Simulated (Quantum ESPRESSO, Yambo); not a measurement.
An input for Yambo 5.3.0 (NaHO (R3m)):

```
HF_and_locXC
gw0
dyson
ppa
em1d
rim_cut
RandQpts= 1000000
RandGvec= 1 RL
EXXRLvcs= 76 Ry
VXCRLvcs= 304 Ry
Chimod= "HARTREE"
% BndsRnXp
 1 | 80 |
%
NGsBlkXp= 9.5 Ry
% LongDrXp
 1 | 1 | 1 |
%
% GbndRnge
 1 | 80 |
%
DysSolver= "n"
ExtendOut
PPAPntXp= 27.21138 eV
% QPkrange
 1 | 13 | 7 | 12 |
%
```

```sh
OMP_NUM_THREADS=1 mpirun -n 4 yambo -F gw1.in -J gw1 -C gw1 > gw1.log
```

The stored states that it reads are on a 4×4×4 mesh. The structure is trigonal, space group R3m (No. 160). The conventional cell has a = 3.811 Å, b = 3.811 Å, c = 7.622 Å, α = 90.00°, β = 90.00°, γ = 120.00°. Na has 3 H at 2.26 Å and 6 O at 2.44 to 2.65 Å nearest. Nearest to H lie 1 O at 0.97 Å and 3 Na at 2.26 Å. Nearest to O lie 1 H at 0.97 Å and 6 Na at 2.44 to 2.65 Å. Farther neighbours and most contacts between anions are not listed.

Question: How long will it take on 4 MPI ranks of Arm Neoverse V1, shared host, and how much memory?

It took 91 s; on shared hardware allow 45 s to 3 min. Peak host memory was 1.4 GiB.

The screening grows as filled bands × empty bands × pairs of k points, times the square of the screening basis for the matrix.

[Paths, hosts, dates, memory and timing lines, banners, echoed tables and standing remarks are left out of the program output.]

[Logs are printed without paths, hosts, clocks, repeated set-up lines and the standing remarks that a program may print on its own settings, such as how far it seeks lower states.]

[Runs of the session that timed out or met a known fault of the program may be left out.]

[Hosts, paths, dates, database ids (printed as entryN), source tags and the programs' standing remarks are cut or masked in the printed files.]

[This study's Quantum ESPRESSO runs used version 7.5.]
